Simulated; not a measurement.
Two G0W0 runs on WSeS (P-3m1).

```cif
data_structure
_symmetry_space_group_name_H-M 'P 1'
_symmetry_Int_Tables_number 1
_cell_length_a 3.2481
_cell_length_b 3.2481
_cell_length_c 13.4588
_cell_angle_alpha 90.000
_cell_angle_beta 90.000
_cell_angle_gamma 120.000
_cell_volume 122.97
loop_
_atom_site_label
_atom_site_type_symbol
_atom_site_fract_x
_atom_site_fract_y
_atom_site_fract_z
_atom_site_occupancy
W1 W 0.33333 0.66667 0.25685 1
W2 W 0.66667 0.33333 0.74315 1
Se3 Se 0.33333 0.66667 0.86928 1
Se4 Se 0.66667 0.33333 0.13072 1
S5 S 0.66667 0.33333 0.37024 1
S6 S 0.33333 0.66667 0.62976 1
```

The cell and positions are those that the Materials Project relaxed with its own functionals (PBE, PBE+U or r2SCAN), kept fixed. Spin-orbit coupling is left out unless a run names it.

The first (start LDA, 9×9×2 mesh, 322 empty bands, screening to 110 eV, hard PAW files; 1 × NVIDIA H100 80GB HBM3 (shared by 3 runs) with 4 threads of AMD EPYC 7R13 (Zen 3), shared host) gave, on its mesh: starting gap 1.13 eV, G0W0 gap 1.55 eV, RPA ε∞ (mean) 10.82, 2.1 min.

The second changes mesh from 9×9×2 to 12×12×2. What does it give?

It gave: starting gap 1.04 eV, G0W0 gap 1.45 eV, RPA ε∞ (mean) 10.74, 5.2 min. The G0W0 gap moves by −0.09 eV, −0.09 eV from the start and −0.01 eV from the correction. Σc changes by −0.01 eV at the valence top and +0.07 eV at the conduction bottom, and Σx − Vxc between them by −0.08 eV.

Limits: not at the basis limit; no spin-orbit coupling.

[Paths, hosts, dates, memory and timing lines, banners, echoed tables and standing remarks are left out of the program output.]

[Logs are printed without paths, hosts, clocks, repeated set-up lines and the standing remarks that a program may print on its own settings, such as how far it seeks lower states.]

[Runs of the session that timed out or met a known fault of the program may be left out.]

[Cells called generated may have been cut or substituted from an entry of the Crystallography Open Database or the Materials Project.]

[Hosts, paths, dates, database ids (printed as entryN), source tags and the programs' standing remarks are cut or masked in the printed files.]
